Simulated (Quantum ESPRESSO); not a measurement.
# MgO (Periclase): what a setting does to the phonons

Which settings are enough for the phonons of MgO (Periclase)?

Program: Quantum ESPRESSO 7.5. Level of theory: DFT LDA, scalar-relativistic, plane waves, PseudoDojo norm-conserving pseudopotentials. Results are calculated unless marked as measured.

**What experiment says.**

“Fully strained epitaxial Ti1-xMgxN(001) layers” (2019, arxiv:1901.10525) reports for MgO, rock salt, by XRD reciprocal space map, 113 reflection (commercial single-crystal MgO(001) substrate): lattice constant a (cubic lattice constant of substrate) 4.212 ± 0.001 Å.

“Infrared Optical Properties of Ferropericlase (Mg1-xFexO): Experiment and Theory” (2007, arxiv:0704.2267) reports for MgO, rocksalt, by infrared reflectance, oscillator fit (wedged single crystal slab, 295 K): ε∞ (high-frequency dielectric constant) 2.95 ± 0.1; infrared mode (TO phonon at Gamma (T1u)) 396.5 cm⁻¹.

Most raw output is cut from this account.

The database entry behind the starting cell differs from later determinations by our own check (about 0.1 % long), so it need not match the best structure at ambient conditions.

### 1. The starting structure

It takes space group Fm-3m (No. 225, cubic). The conventional cell has a = 4.217 Å, b = 4.217 Å, c = 4.217 Å, α = 90.00°, β = 90.00°, γ = 90.00°. Nearest to Mg lie 6 O at 2.11 Å. Nearest to O lie 6 Mg at 2.11 Å. Farther neighbours and most contacts between anions are not listed.

Structure file:

```cif
data_structure
_symmetry_space_group_name_H-M 'P 1'
_symmetry_Int_Tables_number 1
_cell_length_a 2.9819
_cell_length_b 2.9819
_cell_length_c 2.9819
_cell_angle_alpha 60.000
_cell_angle_beta 60.000
_cell_angle_gamma 60.000
_cell_volume 18.75
loop_
_atom_site_label
_atom_site_type_symbol
_atom_site_fract_x
_atom_site_fract_y
_atom_site_fract_z
_atom_site_occupancy
Mg1 Mg 0.00000 0.00000 0.00000 1
O2 O 0.50000 0.50000 0.50000 1
```

### 2. A probe with smearing

A cheap run with smearing and empty bands tells whether the crystal has a gap, which decides between fixed occupations and smearing later on.

Input file probe.in:

```
&CONTROL
  calculation = 'scf'
  prefix      = 'x'
  outdir      = './tmp'
  pseudo_dir  = './pseudo'
  tprnfor     = .true.
  tstress     = .true.
  verbosity   = 'high'
/
&SYSTEM
  ibrav       = 2
  celldm(1)   = 7.96897507
  nat         = 2
  ntyp        = 2
  ecutwfc     = 92.0
  occupations = 'smearing'
  smearing    = 'gaussian'
  degauss     = 0.01
/
&ELECTRONS
  conv_thr         = 1.0d-07
  mixing_beta      = 0.7
  electron_maxstep = 100
/
ATOMIC_SPECIES
 Mg     24.3050  Mg.upf
 O      15.9990  O.upf
ATOMIC_POSITIONS crystal
 Mg     0.000000000   0.000000000   0.000000000
 O      0.500000000   0.500000000   0.500000000
K_POINTS automatic
 8 8 8 0 0 0
```

Started as:

```console
$ OMP_NUM_THREADS=1 mpirun -n 4 pw.x -nk 4 -in probe.in > probe.out
```

Elapsed: 2.5 s, on 4 MPI ranks of Arm Neoverse V2, shared host; 9.6 s of CPU time.

Numbers from this step:

```yaml
volume_per_atom: 9.374 Å³
pressure: -6.473 GPa
gap_on_the_k_mesh: 4.655 eV
```

A gap of 4.7 eV opens on this mesh, so the crystal is taken as an insulator; the start stands at -6.5 GPa.

### 3. Relaxation

The relaxation runs at a cutoff a fifth above that of the response, since stress converges more slowly with the basis than frequencies do. Forces and stress are brought to rest with tight thresholds.

Input file relax.in:

```
&CONTROL
  calculation   = 'vc-relax'
  prefix        = 'x'
  outdir        = './tmp'
  pseudo_dir    = './pseudo'
  tprnfor       = .true.
  tstress       = .true.
  forc_conv_thr = 2.0d-05
  etot_conv_thr = 1.0d-07
  nstep         = 40
/
&SYSTEM
  ibrav       = 2
  celldm(1)   = 7.96897507
  nat         = 2
  ntyp        = 2
  ecutwfc     = 110
  occupations = 'fixed'
  nbnd        = 10
/
&ELECTRONS
  conv_thr         = 1.0d-11
  mixing_beta      = 0.7
  electron_maxstep = 100
/
&IONS
/
&CELL
  press_conv_thr = 0.2
/
ATOMIC_SPECIES
 Mg     24.3050  Mg.upf
 O      15.9990  O.upf
ATOMIC_POSITIONS crystal
 Mg     0.000000000   0.000000000   0.000000000
 O      0.500000000   0.500000000   0.500000000
K_POINTS automatic
 8 8 8 0 0 0
```

Started as:

```console
$ OMP_NUM_THREADS=1 mpirun -n 4 pw.x -nk 4 -in relax.in > relax.out
```

The job ended after 14 s (4 MPI ranks).

Step by step:

```tsv
step	energy less that of the first step (eV)	largest force (eV/Å)	pressure (GPa)	volume (Å³)
1	0.0000	0.0000	-6.43	18.75
2	-0.0149	0.0000	-1.30	18.14
3	-0.0155	0.0000	0.09	17.99
4	-0.0155	0.0000	0.00	18.00
5	-0.0155	0.0000	0.00	18.00
6	-0.0155	0.0000	0.00	18.00
```

```tsv
conventional cell, symmetrised	before	after	change
a (Å)	4.217	4.160	-1.3 %
b (Å)	4.217	4.160	-1.3 %
c (Å)	4.217	4.160	-1.3 %
volume (Å³/atom)	9.37	9.00	-4.0 %
```

The relaxed structure:

```
Mg O
1.0
    -2.08016    0.00000    2.08016
     0.00000    2.08016    2.08016
    -2.08016    2.08016    0.00000
Mg O
1 1
Cartesian
  0.0000 0.0000 0.0000
  -2.0802 2.0802 2.0802
```

The last row of the table of steps is pw.x's closing run on a basis chosen anew for the final cell, so its energy can jump.

Read from the output:

```yaml
volume_per_atom: 9.001 Å³
pressure: 0.002 GPa
gap_on_the_k_mesh: 5.062 eV
```

The volume changes by -4.0 % from the cell with which this run began.

### 4. Self-consistent run for the response

The response is built on this ground state, so it is converged far tighter than an energy would need. With a gap, occupations are fixed, which also allows the response to an electric field.

Input file scf.in:

```
&CONTROL
  calculation = 'scf'
  prefix      = 'x'
  outdir      = './tmp'
  pseudo_dir  = './pseudo'
  tprnfor     = .true.
  tstress     = .true.
/
&SYSTEM
  ibrav       = 2
  celldm(1)   = 7.86185396
  nat         = 2
  ntyp        = 2
  ecutwfc     = 92.0
  occupations = 'fixed'
  nbnd        = 10
/
&ELECTRONS
  conv_thr         = 1.0d-12
  mixing_beta      = 0.7
  electron_maxstep = 100
/
ATOMIC_SPECIES
 Mg     24.3050  Mg.upf
 O      15.9990  O.upf
ATOMIC_POSITIONS crystal
 Mg     0.000000000   0.000000000   0.000000000
 O      0.500000000   0.500000000   0.500000000
K_POINTS automatic
 8 8 8 0 0 0
```

Started as:

```console
$ OMP_NUM_THREADS=1 mpirun -n 4 pw.x -nk 4 -in scf.in > scf.out
```

Run time: 3.1 s. Hardware: 4 MPI ranks.

This step gave:

- pressure: -0.008 GPa

The cell stands at -0.008 GPa, close enough for phonons.

### 5. Zone-centre response

At q = 0 one unit cell holds all displacements; symmetry groups them into irreducible representations that are solved one by one. The response to a field gives ε∞ and the Born charges, which polar modes need.

Input file ph.in:

```
phonons
&INPUTPH
  prefix = 'x'
  outdir = './tmp'
  fildyn = 'g.dyn'
  tr2_ph = 1.0d-18
  epsil  = .true.
/
0.000000000000 0.000000000000 0.000000000000
```

Started as:

```console
$ OMP_NUM_THREADS=1 mpirun -n 4 ph.x -nk 4 -in ph.in > ph.out
```

It took 43 s on 4 MPI ranks.

Read from the output:

- miss of the charge sum rule: 4.00e-4 e
- largest acoustic frequency at the zone centre before the sum rule: 3.13 cm⁻¹
- highest optical zone-centre mode (no LO-TO term): 409.1 cm⁻¹
- lowest optical zone-centre mode: 409.1 cm⁻¹
- mean high-frequency dielectric constant: 3.171
- largest Born charge in size (third of the trace): 1.972 e

Born charge (rows field, columns displacement), before the sum rule (e), principal values of the symmetric part by kind of site:

```tsv
atom	atoms with these values	low	middle	high	mean
Mg1	1	1.97	1.97	1.97	1.97
O2	1	-1.97	-1.97	-1.97	-1.97
```

In full for O2:

```
-1.97  0.00  0.00
 0.00 -1.97  0.00
 0.00  0.00 -1.97
```

High-frequency dielectric tensor:

```
3.17 0.00 0.00
0.00 3.17 0.00
0.00 0.00 3.17
```

The acoustic modes at Γ come out as far as 3.1 cm⁻¹ from zero, where they should vanish, a small numerical error; the Born charges miss their sum rule by 4.0e-4 e, which is good.

### 6. Modes with the sum rule

A rigid shift of the crystal must cost nothing, but grids and finite bases break this; the acoustic sum rule is imposed before the matrix is diagonalised again. With Born charges the intensities follow, and the static dielectric tensor.

Input file dynmat.in:

```
&INPUT
  fildyn = 'g.dyn'
  asr    = 'simple'
  fileig = 'dynmat.eig'
  lperm  = .true.
/
```

Started as:

```console
$ dynmat.x -in dynmat.in > dynmat.out
```

It took 0.47 s on 1 thread.

Read from the output:

```
mean static dielectric constant : 9.753
```

Unit eigenvectors of the mass-weighted matrix after the sum rule; no LO-TO term. The modes at Γ (shares of kinetic energy by element, %):

```tsv
mode	frequency (cm⁻¹)	symmetry	Mg %	O %
1	0.0	acoustic	60	40
2	0.0	acoustic	60	40
3	0.0	acoustic	60	40
4	409.1	T1u	40	60
5	409.1	T1u	40	60
6	409.1	T1u	40	60
```

Displacements in mode 4 (409.1 cm⁻¹), the largest set to 1:
```
Mg1  0.00 -0.66  0.00
O2   0.00  1.00  0.00
```

Degenerate modes summed, no LO-TO term. Lines of the infrared spectrum (strongest = 100):

```tsv
position (cm⁻¹)	lines merged	label	IR intensity, relative
409	3	T1u	100
```

Static dielectric tensor (ions relaxed, fixed cell):

```
9.75 0.00 0.00
0.00 9.75 0.00
0.00 0.00 9.75
```

The rule moves no optical mode by more than 0.1 cm⁻¹.

### 7. Modes along a direction of q (1 0 0)

A longitudinal polar mode sets up a macroscopic field that stiffens it; the term hangs on the direction from which q goes to zero.

Input file dynmat.in:

```
&INPUT
  fildyn = 'g.dyn'
  asr    = 'simple'
  fileig = 'dynmat.eig'
  q(1)   = 1.0
  q(2)   = 0.0
  q(3)   = 0.0
/
```

Started as:

```console
$ dynmat.x -in dynmat.in > dynmat.out
```

Run time: 0.47 s. Hardware: 1 thread.

This step gave:

```yaml
highest_mode_moved_by_the_lo_to_term: 717.4 cm⁻¹
```

Zone-centre frequencies as printed; negative means imaginary. Modes:

```tsv
mode	frequency (cm⁻¹)
1	0
2	0
3	0
4	409.1
5	409.1
6	717.4
```

The field moves one mode, from 409 to 717 cm⁻¹; the others stay.

### 8. Self-consistent run for the response, k mesh 4×4×4

The response is a sum over the zone, so the k mesh is scanned at a fixed cell.

Changes to scf.in since step 4:

```diff
@@ -29,2 +29,2 @@
 K_POINTS automatic
- 8 8 8 0 0 0
+ 4 4 4 0 0 0
```

Started as:

```console
$ OMP_NUM_THREADS=1 mpirun -n 4 pw.x -nk 4 -in scf.in > scf.out
```

It took 1.4 s on 4 MPI ranks; 5.4 s of CPU time.

### 9. Linear response at Γ, k mesh 4×4×4

It starts from a fresh copy of the ground state of step 8.

Changes to ph.in since step 5:

```diff
@@ -4,3 +4,3 @@
   outdir = './tmp'
-  fildyn = 'g.dyn'
+  fildyn = 's.dyn'
   tr2_ph = 1.0d-18
```

Started as:

```console
$ OMP_NUM_THREADS=1 mpirun -n 4 ph.x -nk 4 -in ph.in > ph.out
```

Run time: 13 s. Hardware: 4 MPI ranks.

### 10. Self-consistent run for the response, k mesh 6×6×6

Changes to scf.in since step 8:

```diff
@@ -29,2 +29,2 @@
 K_POINTS automatic
- 4 4 4 0 0 0
+ 6 6 6 0 0 0
```

Started as:

```console
$ OMP_NUM_THREADS=1 mpirun -n 4 pw.x -nk 4 -in scf.in > scf.out
```

The job ended after 2 s (4 MPI ranks).

### 11. Zone-centre response, k mesh 6×6×6

It starts from a fresh copy of the ground state of step 10.

ph.in is that of step 9.

Started as:

```console
$ OMP_NUM_THREADS=1 mpirun -n 4 ph.x -nk 4 -in ph.in > ph.out
```

Elapsed: 24 s, on 4 MPI ranks; 96 s of CPU time.

### 12. Linear response at Γ, k mesh 8×8×8

It starts from a fresh copy of the ground state of step 4.

ph.in is that of step 11.

The job ended after 44 s (4 MPI ranks).

The highest optical mode without the LO-TO term lies at 409.1 cm⁻¹, +0.0 from the run before.

### 13. Ground state, k mesh 10×10×10

Changes to scf.in since step 10:

```diff
@@ -29,2 +29,2 @@
 K_POINTS automatic
- 6 6 6 0 0 0
+ 10 10 10 0 0 0
```

Started as:

```console
$ OMP_NUM_THREADS=1 mpirun -n 4 pw.x -nk 4 -in scf.in > scf.out
```

Run time: 4.5 s. Hardware: 4 MPI ranks.

### 14. Linear response at Γ, k mesh 10×10×10

It starts from a fresh copy of the ground state of step 13.

ph.in is that of step 12.

Started as:

```console
$ OMP_NUM_THREADS=1 mpirun -n 4 ph.x -nk 4 -in ph.in > ph.out
```

Wall time 66 s (4 MPI ranks).

The highest optical mode without the LO-TO term lies at 409.1 cm⁻¹, +0.0 from the run before.

### 15. Self-consistent run for the response, k mesh 12×12×12

Changes to scf.in since step 13:

```diff
@@ -29,2 +29,2 @@
 K_POINTS automatic
- 10 10 10 0 0 0
+ 12 12 12 0 0 0
```

Started as:

```console
$ OMP_NUM_THREADS=1 mpirun -n 4 pw.x -nk 4 -in scf.in > scf.out
```

Wall time 6 s (4 MPI ranks); 24 s of CPU time.

### 16. Zone-centre response, k mesh 12×12×12

It starts from a fresh copy of the ground state of step 15.

ph.in is that of step 14.

Started as:

```console
$ OMP_NUM_THREADS=1 mpirun -n 4 ph.x -nk 4 -in ph.in > ph.out
```

Elapsed: 98 s, on 4 MPI ranks.

The highest optical mode without the LO-TO term lies at 409.1 cm⁻¹, +0.0 from the run before.

### 17. Self-consistent run for the response, k mesh 14×14×14

Changes to scf.in since step 15:

```diff
@@ -29,2 +29,2 @@
 K_POINTS automatic
- 12 12 12 0 0 0
+ 14 14 14 0 0 0
```

Started as:

```console
$ OMP_NUM_THREADS=1 mpirun -n 4 pw.x -nk 4 -in scf.in > scf.out
```

The job ended after 9.5 s (4 MPI ranks).

### 18. Zone-centre response, k mesh 14×14×14

It starts from a fresh copy of the ground state of step 17.

ph.in is that of step 16.

Started as:

```console
$ OMP_NUM_THREADS=1 mpirun -n 4 ph.x -nk 4 -in ph.in > ph.out
```

It took 2.3 min on 4 MPI ranks.

The highest optical mode without the LO-TO term lies at 409.1 cm⁻¹, +0.0 from the run before.

### 19. Ground state, k mesh 16×16×16

Changes to scf.in since step 17:

```diff
@@ -29,2 +29,2 @@
 K_POINTS automatic
- 14 14 14 0 0 0
+ 16 16 16 0 0 0
```

Started as:

```console
$ OMP_NUM_THREADS=1 mpirun -n 4 pw.x -nk 4 -in scf.in > scf.out
```

It took 11 s on 4 MPI ranks.

### 20. Zone-centre response, k mesh 16×16×16

It starts from a fresh copy of the ground state of step 19.

ph.in is that of step 18.

Started as:

```console
$ OMP_NUM_THREADS=1 mpirun -n 4 ph.x -nk 4 -in ph.in > ph.out
```

Run time: 3.3 min. Hardware: 4 MPI ranks.

The highest optical mode without the LO-TO term lies at 409.1 cm⁻¹, +0.0 from the run before.

### 21. The series together: k divisions

No sum rule. Series, by row:

```tsv
k divisions (longest)	mode 1 (cm⁻¹)	mode 2 (cm⁻¹)	mode 3 (cm⁻¹)	mode 4 (cm⁻¹)	mode 5 (cm⁻¹)	mode 6 (cm⁻¹)	mean ε∞	pressure (GPa)	CPU time (s)
4	3	3	3	408.1	408.1	408.1	3.347	0.03	58.4
6	3.39	3.39	3.39	409	409	409	3.185	-0.01	103.6
8	3.13	3.13	3.13	409.1	409.1	409.1	3.171	-0.01	188.5
10	3.22	3.22	3.22	409.1	409.1	409.1	3.171	-0.01	280.2
12	2.65	2.65	2.65	409.1	409.1	409.1	3.171	-0.01	414.3
14	3.41	3.41	3.41	409.1	409.1	409.1	3.172	-0.01	594.6
16	2.75	2.75	2.75	409.1	409.1	409.1	3.172	-0.01	833.3
```

Shifts of the modes along the series. The frequency less that of the tightest run, optical mode 1 by k divisions:

```tsv
k divisions	frequency less that of the tightest run, optical mode 1 (cm⁻¹)
4.00	-0.94
6.00	-0.04
8.00	0
10.00	0
12.00	0
14.00	0
16.00	0
```

The optical modes lie up to 0.9 cm⁻¹ from the reference run of the series, and 0.00 cm⁻¹ in the run next to it. These are the frequencies of ph.x before the sum rule.

### 22. Results

```json
{
  "space group after relaxation": "Fm-3m",
  "volume per atom": "9.00 Å³",
  "gap on the k-mesh": "5.06 eV",
  "highest optical zone-centre mode (no LO-TO term)": "409.1 cm⁻¹",
  "highest mode moved by the LO-TO term": "717.4 cm⁻¹",
  "mean high-frequency dielectric constant": "3.17",
  "largest Born charge in size (third of the trace)": "1.97 e",
  "mean static dielectric constant": "9.75",
  "imaginary optical modes at the zone centre (no q mesh in this session)": "none",
  "shift between the two tightest values of k divisions": "0 cm⁻¹"
}
```

In words: The step to the tightest k divisions moves no mode (acoustic ones at Γ apart) by more than 0.05 cm⁻¹, and from k divisions 4 on these modes hold within 1 cm⁻¹ of the tightest run. Over the series in k divisions the highest listed mode runs from 408.1 to 409.1 cm⁻¹ and the CPU time spans a factor of 14. At the LDA level the optical modes of MgO (Periclase) at the zone centre (no LO-TO term) lie at 409 cm⁻¹. Along the directions run, the highest mode that the macroscopic field moves lies at 717 cm⁻¹. Lattice motion raises the mean dielectric constant from 3.171 to 9.753. The Born charge of O is -1.972 e against a formal charge of -2, close to the ionic value. The Lyddane-Sachs-Teller relation holds: (ωLO/ωTO)² is 3.08 and ε₀/ε∞ is 3.08. These are harmonic frequencies at zero temperature: anharmonic shifts and linewidths and thermal expansion are left out.

Comparison with the measured values:

| quantity | measured | LDA PseudoDojo norm-conserving, Quantum ESPRESSO |
| --- | --- | --- |
| lattice constant a (Å) | 4.212 | 4.160 (-1.2 %) |
| ε∞ (mean of the tensor) | 2.95 | 3.17 (+7.5 %) |
| infrared mode, TO phonon at Gamma (T1u) (cm⁻¹) | 396.5 | 409 (+3.2 %) |

Measured values from arxiv:1901.10525 (2019) and arxiv:0704.2267 (2007).

How well it matches: The lattice constant a is off by -1.2 %: fair agreement. The ε∞ is off by +7.5 %: fair agreement. The infrared mode is off by +3.2 %: fair agreement. The grades are ours: good and fair within 0.7 and 1.5 % for the lattice constant a, 7 and 18 % for the ε∞ and 3 and 7 % for the infrared mode. For lattice constants and infrared mode the calculation has a static lattice, without zero-point motion or thermal expansion (measured at up to 295 K).

[Host names and launcher messages were left out of these logs when they were recorded.]

[Logs are printed without paths, hosts, clocks, repeated set-up lines and the standing remarks that a program may print on its own settings, such as how far it seeks lower states.]

[Hosts, paths, dates, database ids (printed as entryN), source tags and the programs' standing remarks are cut or masked in the printed files.]
